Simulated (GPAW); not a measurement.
# O K ELNES/XANES of Ti2MnO4 (Fd-3m) from DFT

What does one-electron theory with a core hole give for the O K edge of Ti2MnO4 (Fd-3m)?

Method: X-ray absorption from dipole matrix elements to empty bands, plane-wave PAW LDA+U, in GPAW 26.7.0.

## 1. Set-up

The structure is cubic, space group Fd-3m (No. 227). Conventional cell: a = 8.656 Å, b = 8.656 Å, c = 8.656 Å, α = 90.00°, β = 90.00°, γ = 90.00°. Mn has 4 O at 2.04 Å nearest. Nearest to Ti lie 6 O at 2.07 Å. O has 1 Mn at 2.04 Å and 3 Ti at 2.07 Å nearest. Farther neighbours and most contacts between anions are not listed.

Structure file:

```cif
data_structure
_symmetry_space_group_name_H-M 'P 1'
_symmetry_Int_Tables_number 1
_cell_length_a 6.1207
_cell_length_b 6.1207
_cell_length_c 6.1207
_cell_angle_alpha 60.000
_cell_angle_beta 60.000
_cell_angle_gamma 60.000
_cell_volume 162.14
loop_
_atom_site_label
_atom_site_type_symbol
_atom_site_fract_x
_atom_site_fract_y
_atom_site_fract_z
_atom_site_occupancy
Mn1 Mn 0.50000 0.50000 0.50000 1
Mn2 Mn 0.75000 0.75000 0.75000 1
Ti3 Ti 0.12500 0.62500 0.12500 1
Ti4 Ti 0.12500 0.12500 0.12500 1
Ti5 Ti 0.12500 0.12500 0.62500 1
Ti6 Ti 0.62500 0.12500 0.12500 1
O7 O 0.88633 0.34102 0.88633 1
O8 O 0.36367 0.36367 0.36367 1
O9 O 0.88633 0.88633 0.34102 1
O10 O 0.36367 0.36367 0.90898 1
O11 O 0.36367 0.90898 0.36367 1
O12 O 0.34102 0.88633 0.88633 1
O13 O 0.88633 0.88633 0.88633 1
O14 O 0.90898 0.36367 0.36367 1
```

## 2. The field without a hole

A plain self-consistent run shows whether there is a gap and which moments survive; both decide the set-up of the core-hole run.

scf.py

```python
import numpy as np
from ase import Atoms
from ase.parallel import parprint, paropen
from gpaw import GPAW, PW, FermiDirac, Mixer, MixerDif, setup_paths
from gpaw.test import gen
setup_paths.insert(0, '.')
gen('O', name='nch1s', xcname='LDA', corehole=(1, 0, 0), write_xml=True)
from gpaw.mpi import world
world.barrier()

atoms = Atoms('Mn2Ti4O8',
    cell=[[0, 4.32801134, 4.32801134],
     [4.32801134, 0, 4.32801134],
     [4.32801134, 4.32801134, 0]],
    scaled_positions=[[0.5, 0.5, 0.5],
     [0.75, 0.75, 0.75],
     [0.125, 0.625, 0.125],
     [0.125, 0.125, 0.125],
     [0.125, 0.125, 0.625],
     [0.625, 0.125, 0.125],
     [0.88632667, 0.34102, 0.88632667],
     [0.36367333, 0.36367333, 0.36367333],
     [0.88632667, 0.88632667, 0.34102],
     [0.36367333, 0.36367333, 0.90898],
     [0.36367333, 0.90898, 0.36367333],
     [0.34102, 0.88632667, 0.88632667],
     [0.88632667, 0.88632667, 0.88632667],
     [0.90898, 0.36367333, 0.36367333]],
    magmoms=[4.0, -4.0, 0.0, 0.0, 0.0, 0.0, 0.0, 0.0, 0.0, 0.0, 0.0, 0.0, 0.0, 0.0],
    pbc=True)
atoms.calc = calc = GPAW(legacy_gpaw=True, mode=PW(500), xc='LDA', setups={'Mn': ':d,4', 6: 'nch1s'},
    kpts={'size': (3, 3, 3), 'gamma': True}, occupations=FermiDirac(0.05),
    charge=0, mixer=MixerDif(0.05, 8, 50), maxiter=150,
    convergence={'density': 0.0001}, txt='scf.txt')
energy = atoms.get_potential_energy() + calc.get_reference_energy()
ef = calc.get_fermi_level()
out = dict(energy=energy, fermi=ef, forces=atoms.get_forces().tolist(), magmoms=atoms.get_magnetic_moments().tolist())
parprint(f'all-electron energy {energy:.4f} eV, Fermi level {ef:.4f} eV')
ev = np.array([[calc.get_eigenvalues(k, s) for k in range(len(calc.get_ibz_k_points()))] for s in range(calc.get_number_of_spins())])
out['homo'], out['lumo'], out['counts'] = ev[ev < ef].max(), ev[ev > ef].min(), sorted(set((ev < ef).sum((0, 2)).tolist()))
out['filled'] = (ev[:, 0] < ef).sum(1).tolist()
import json
with paropen('out.json', 'w') as f:
    json.dump(out, f)
```

Command:

```sh
OMP_NUM_THREADS=1 mpirun -n 4 gpaw python scf.py
```

Numbers of over 12 decimals in the logs are rounded to 6 here.

What it wrote:

```text
Input parameters:
  convergence: {density: 0.0001}
  kpts: {gamma: True,
         size: (3, 3, 3)}
  maxiter: 150
  mixer: {backend: pulay,
          beta: 0.05,
          method: difference,
          nmaxold: 8,
          weight: 50}
  mode: {ecut: 500.0,
         name: pw}
  occupations: {fixmagmom: False,
                name: fermi-dirac,
                width: 0.05}
  setups: {6: nch1s,
           Mn: :d,4}

Initialize ...

[... PAW data sets ...]

Reference energy: -171830.004732  # eV

Spin-polarized calculation.
Initial magnetic moment: 0.000000

[... convergence settings ...]
Symmetries present (total): 6
  [... symmetry matrices ...]

27 k-points: 3 x 3 x 3 Monkhorst-Pack grid
6 k-points in the irreducible part of the Brillouin zone
       k-points in crystal coordinates                weights
   0:     0.00000000    0.00000000    0.00000000          1/27
   1:     0.00000000    0.33333333    0.00000000          2/27
   2:     0.33333333   -0.33333333    0.33333333          6/27
   3:     0.33333333    0.33333333   -0.33333333          6/27
   4:     0.33333333    0.33333333    0.00000000          6/27
   5:     0.33333333    0.33333333    0.33333333          6/27

Wave functions: Plane wave expansion
  Cutoff energy: 500.000 eV
  Number of coefficients (min, max): 4092, 4128
  Pulay-stress correction: 0.000000 eV/Ang^3 (de/decut=0.000000)
  Using FFTW library
  Wavefunction extrapolation:
    Improved wavefunction reuse through dual PAW basis

Occupation numbers: Fermi-Dirac:
  width: 0.0500  # eV

Eigensolver
   Davidson(niter=2)

Densities:
  Coarse grid: 32*32*32 grid
  Fine grid: 64*64*64 grid
  Total Charge: 0.000000

Density mixing:
  Method: difference
  Backend: pulay
  Linear mixing parameter: 0.05
  old densities: 8
  Width of damping distribution: 1.1
  Damping of long wavelength oscillations: 50

[... Hamiltonian set-up ...]
Number of atoms: 14
Number of atomic orbitals: 110
Number of bands in calculation: 80
Number of valence electrons: 126
Bands to converge: occupied

... initialized

Initializing position-dependent things.

Density initialized from atomic densities
Creating initial wave functions:
  80 bands from LCAO basis set

                            O
                    O
                        Mn
                      O
               O          O
                   O
                 Mn
                     O
         Ti   O

             Ti
              Ti
       Ti

Atomic positions and initial magnetic moments

Positions:
   0 Mn     4.328011    4.328011    4.328011    ( 0.0000,  0.0000,  4.0000)
   1 Mn     6.492017    6.492017    6.492017    ( 0.0000,  0.0000, -4.0000)
   2 Ti     3.246009    1.082003    3.246009    ( 0.0000,  0.0000,  0.0000)
   3 Ti     1.082003    1.082003    1.082003    ( 0.0000,  0.0000,  0.0000)
   4 Ti     3.246009    3.246009    1.082003    ( 0.0000,  0.0000,  0.0000)
   5 Ti     1.082003    3.246009    3.246009    ( 0.0000,  0.0000,  0.0000)
   6 O      5.311970    7.672064    5.311970    ( 0.0000,  0.0000,  0.0000)
[...]
11 O      7.672064    5.311970    5.311970    ( 0.0000,  0.0000,  0.0000)
  12 O      7.672064    7.672064    7.672064    ( 0.0000,  0.0000,  0.0000)
  13 O      3.147965    5.508058    5.508058    ( 0.0000,  0.0000,  0.0000)

Unit cell:
           periodic     x           y           z      points  spacing
  1. axis:    yes    0.000000    4.328011    4.328011    32     0.1562
  2. axis:    yes    4.328011    0.000000    4.328011    32     0.1562
  3. axis:    yes    4.328011    4.328011    0.000000    32     0.1562

  Lengths:   6.120732   6.120732   6.120732
  Angles:   60.000000  60.000000  60.000000

Effective grid spacing dv^(1/3) = 0.1704

iter:   1  -139.305319                   -0.0000
iter:   2  -136.561702   -0.88  -1.03    -0.0000
iter:   3  -128.739085   +0.08  -1.08    +0.0000
iter:   4  -128.882526   -0.90  -1.43    -0.0000
iter:   5  -131.123232   -0.56  -1.47    -0.0000
iter:   6  -128.844695   -0.44  -1.47    -0.0000
iter:   7  -128.864436   -1.12  -1.87    +0.0000
iter:   8  -128.505411   -2.02  -1.95    +0.0000
iter:   9  -128.518170   -3.20  -2.49    +0.0000
iter:  10  -128.480671c  -2.61  -2.45    +0.0000
iter:  11  -128.474348c  -3.55  -2.42    +0.0000
iter:  12  -128.453888c  -2.90  -2.50    +0.0000
iter:  13  -128.451048c  -2.86  -2.85    +0.0000
iter:  14  -128.453431c  -3.22  -3.52    +0.0000
iter:  15  -128.453610c  -4.02  -3.34    +0.0000
iter:  16  -128.452433c  -4.47  -3.55    +0.0000
iter:  17  -128.452553c  -4.71  -4.13c   +0.0000
iter:  18  -128.452679c  -4.86  -3.87    +0.0000
iter:  19  -128.452485c  -5.27  -3.62    +0.0000
iter:  20  -128.452477c  -5.85  -4.08c   +0.0000
iter:  21  -128.452476c  -6.39  -4.27c   +0.0000
iter:  22  -128.452464c  -5.44  -4.42c   +0.0000
iter:  23  -128.452474c  -6.01  -4.36c   -0.0000
iter:  24  -128.452467c  -6.20  -4.53c   -0.0000
iter:  25  -128.452467c  -7.33  -4.88c   -0.0000
iter:  26  -128.452466c  -8.28c -5.24c   -0.0000

Converged after 26 iterations.

Dipole moment: (-7.292995, -7.293008, -7.292995) |e|*Ang

Total magnetic moment: (0.000000, 0.000000, -0.000000)
Local magnetic moments:
   0 Mn ( 0.000000,  0.000000,  4.416520)
   1 Mn ( 0.000000,  0.000000, -4.416520)
   2 Ti ( 0.000000,  0.000000, -0.000001)
   3 Ti ( 0.000000,  0.000000,  0.000000)
   4 Ti ( 0.000000,  0.000000,  0.000000)
   5 Ti ( 0.000000,  0.000000,  0.000000)
   6 O  ( 0.000000,  0.000000, -0.008809)
   7 O  ( 0.000000,  0.000000,  0.008807)
   8 O  ( 0.000000,  0.000000, -0.008807)
   9 O  ( 0.000000,  0.000000,  0.008807)
  10 O  ( 0.000000,  0.000000,  0.008809)
  11 O  ( 0.000000,  0.000000, -0.008807)
  12 O  ( 0.000000,  0.000000, -0.008807)
  13 O  ( 0.000000,  0.000000,  0.008807)

Energy contributions relative to reference atoms: (reference = -171830.004732)

Kinetic:       +103.558787
Potential:     -107.148761
External:        +0.000000
XC:            -124.983554
Entropy (-ST):   -0.086999
Local:           +0.164562
SIC:             +0.000000
--------------------------
Free energy:   -128.495965
Extrapolated:  -128.452466

Spin contamination: 4.868946 electrons
Showing only first 2 kpts
                      Up                     Down
 Kpt  Band  Eigenvalues  Occupancy  Eigenvalues  Occupancy
  0    61      7.13685    1.00000      7.13685    1.00000
  0    62      7.13685    1.00000      7.13685    1.00000
  0    63      7.74596    0.99906      7.74596    0.99906
  0    64      8.39850    0.00229      8.39850    0.00229

  1    61      7.61535    0.99993      7.61535    0.99993
  1    62      7.61536    0.99993      7.61536    0.99993
  1    63      8.02963    0.78557      8.02963    0.78557
  1    64      8.39220    0.00259      8.39219    0.00259

Fermi level: 8.09455

No gap
No difference between direct/indirect transitions

Forces in eV/Ang:
  0 Mn    0.00001   -0.00001    0.00001
  1 Mn   -0.00001    0.00001   -0.00001
  2 Ti   -0.00000    0.00000   -0.00000
  3 Ti    0.00000   -0.00000    0.00000
  4 Ti    0.00000   -0.00000    0.00000
  5 Ti    0.00000   -0.00000    0.00000
  6 O    -0.19491    0.19491   -0.19491
[...]
11 O     0.19475   -0.19475   -0.19470
 12 O     0.19475    0.19470    0.19475
 13 O    -0.19475    0.19475    0.19470
Scalar-relativistic atomic LDA calculation for O (Oxygen, Z=8)
Core hole in 1s state (1s occupation: 2.0)
300 radial gridpoints.
|------------------------------------------------|
|------------------------------------------------|
[... the atom generator's iteration count ...]

Energy contributions:
-------------------------
Kinetic:      +74.266897
XC:            -7.772280
Potential:   -141.018865
-------------------------
Total:        -74.524248

state      eigenvalue         ekin         rmax
-----------------------------------------------
1s^2.0 :   -18.772897    28.821965        0.130
2s^2.0 :    -0.872866     3.204810        0.874
2p^4.0 :    -0.337925     2.553337        0.813
-----------------------------------------------
(units: Bohr and Hartree)

Generating PAW setup
Kinetic energy of the core from tauc = 57.689706
Cutoffs:
rc(s)=1.300
rc(p)=1.130
rc(d)=1.170
rc(vbar)=1.300
rc(comp)=1.260
rc(nct)=1.300

Kinetic energy of the core states: 57.643930
Charge: 0.0
Core electrons: 2.0
Valence electrons: 6.0
Pseudo-core charge: 0.000776
Shape function alpha=6.299
Pseudo-electron charge 5.666261
state    eigenvalue         norm
--------------------------------
2s(2) :    -0.872866     1.079797
*s    :     0.127134
2p(4) :    -0.337925     0.876472
*p    :     0.662075
*d    :     0.000000
--------------------------------

Diagonalizing with gridspacing h=0.050

state   all-electron     PAW
-------------------------------
2s:      -0.872866    -0.873954
2p:      -0.337925    -0.341740
*d:                    0.050276
*f:                    0.077289
-------------------------------
all-electron energy -171958.4572 eV, Fermi level 8.0946 eV
```

Wall time 45 s (4 MPI ranks of Arm Neoverse V2, shared host); peak memory 0.33 GiB; 3 min of CPU time.

The mesh shows no gap, so the system is treated as a metal and the core electron is put at the Fermi level (neutral cell).

Site moments (μB): 4.42, -4.42, 0.00, 0.00, 0.00, 0.00, -0.01, 0.01, -0.01, 0.01, 0.01, -0.01, -0.01, 0.01.

## 3. Cell without a hole, the energy reference

The photon energy needs a difference of total energies, so the cell and mesh of the coming hole run are first run without a hole.

Edit scf.py of step 2 so:

```diff
@@ -31,3 +31,3 @@
 atoms.calc = calc = GPAW(legacy_gpaw=True, mode=PW(500), xc='LDA', setups={'Mn': ':d,4', 6: 'nch1s'},
-    kpts={'size': (3, 3, 3), 'gamma': True}, occupations=FermiDirac(0.05),
+    kpts={'size': (3, 3, 3), 'gamma': True}, occupations=FermiDirac(0.1),
     charge=0, mixer=MixerDif(0.05, 8, 50), maxiter=150,
```

What it wrote:

```text
Input parameters:
  convergence: {density: 0.0001}
  kpts: {gamma: True,
         size: (3, 3, 3)}
  maxiter: 150
  mixer: {backend: pulay,
          beta: 0.05,
          method: difference,
          nmaxold: 8,
          weight: 50}
  mode: {ecut: 500.0,
         name: pw}
  occupations: {fixmagmom: False,
                name: fermi-dirac,
                width: 0.1}
  setups: {6: nch1s,
           Mn: :d,4}

[...]
2s(2) :    -0.872866     1.079797
*s    :     0.127134
2p(4) :    -0.337925     0.876472
*p    :     0.662075
*d    :     0.000000
--------------------------------

Diagonalizing with gridspacing h=0.050

state   all-electron     PAW
-------------------------------
2s:      -0.872866    -0.873954
2p:      -0.337925    -0.341740
*d:                    0.050276
*f:                    0.077289
-------------------------------
all-electron energy -171958.4650 eV, Fermi level 8.0787 eV
[key lines of the parts left out:]
Converged after 27 iterations.
Dipole moment: (-7.284221, -7.284229, -7.284221) |e|*Ang
Free energy:   -128.623549
Fermi level: 8.07868
```

It took 48 s on 4 MPI ranks; peak memory 0.33 GiB; 3.2 min of CPU time.

Reference energy: -171958.465 eV with the cores included.

(Continued in part 2 of 2.)

[Banner, clock and machine lines of the logs are left out without a mark of their own.]

[Logs are printed without paths, hosts, clocks, repeated set-up lines and the standing remarks that a program may print on its own settings, such as how far it seeks lower states.]

[Hosts, paths, dates, database ids (printed as entryN), source tags and the programs' standing remarks are cut or masked in the printed files.]

[Lists of maxima count a maximum above −3 eV only where it reaches 4 % of the highest in the window and stands out from its surroundings by 2 % of it (1.5 % where it reaches 55 %); shoulders and weaker maxima are passed over, and of the rest the first, up to two pre-edge ones and the few strongest are named.]
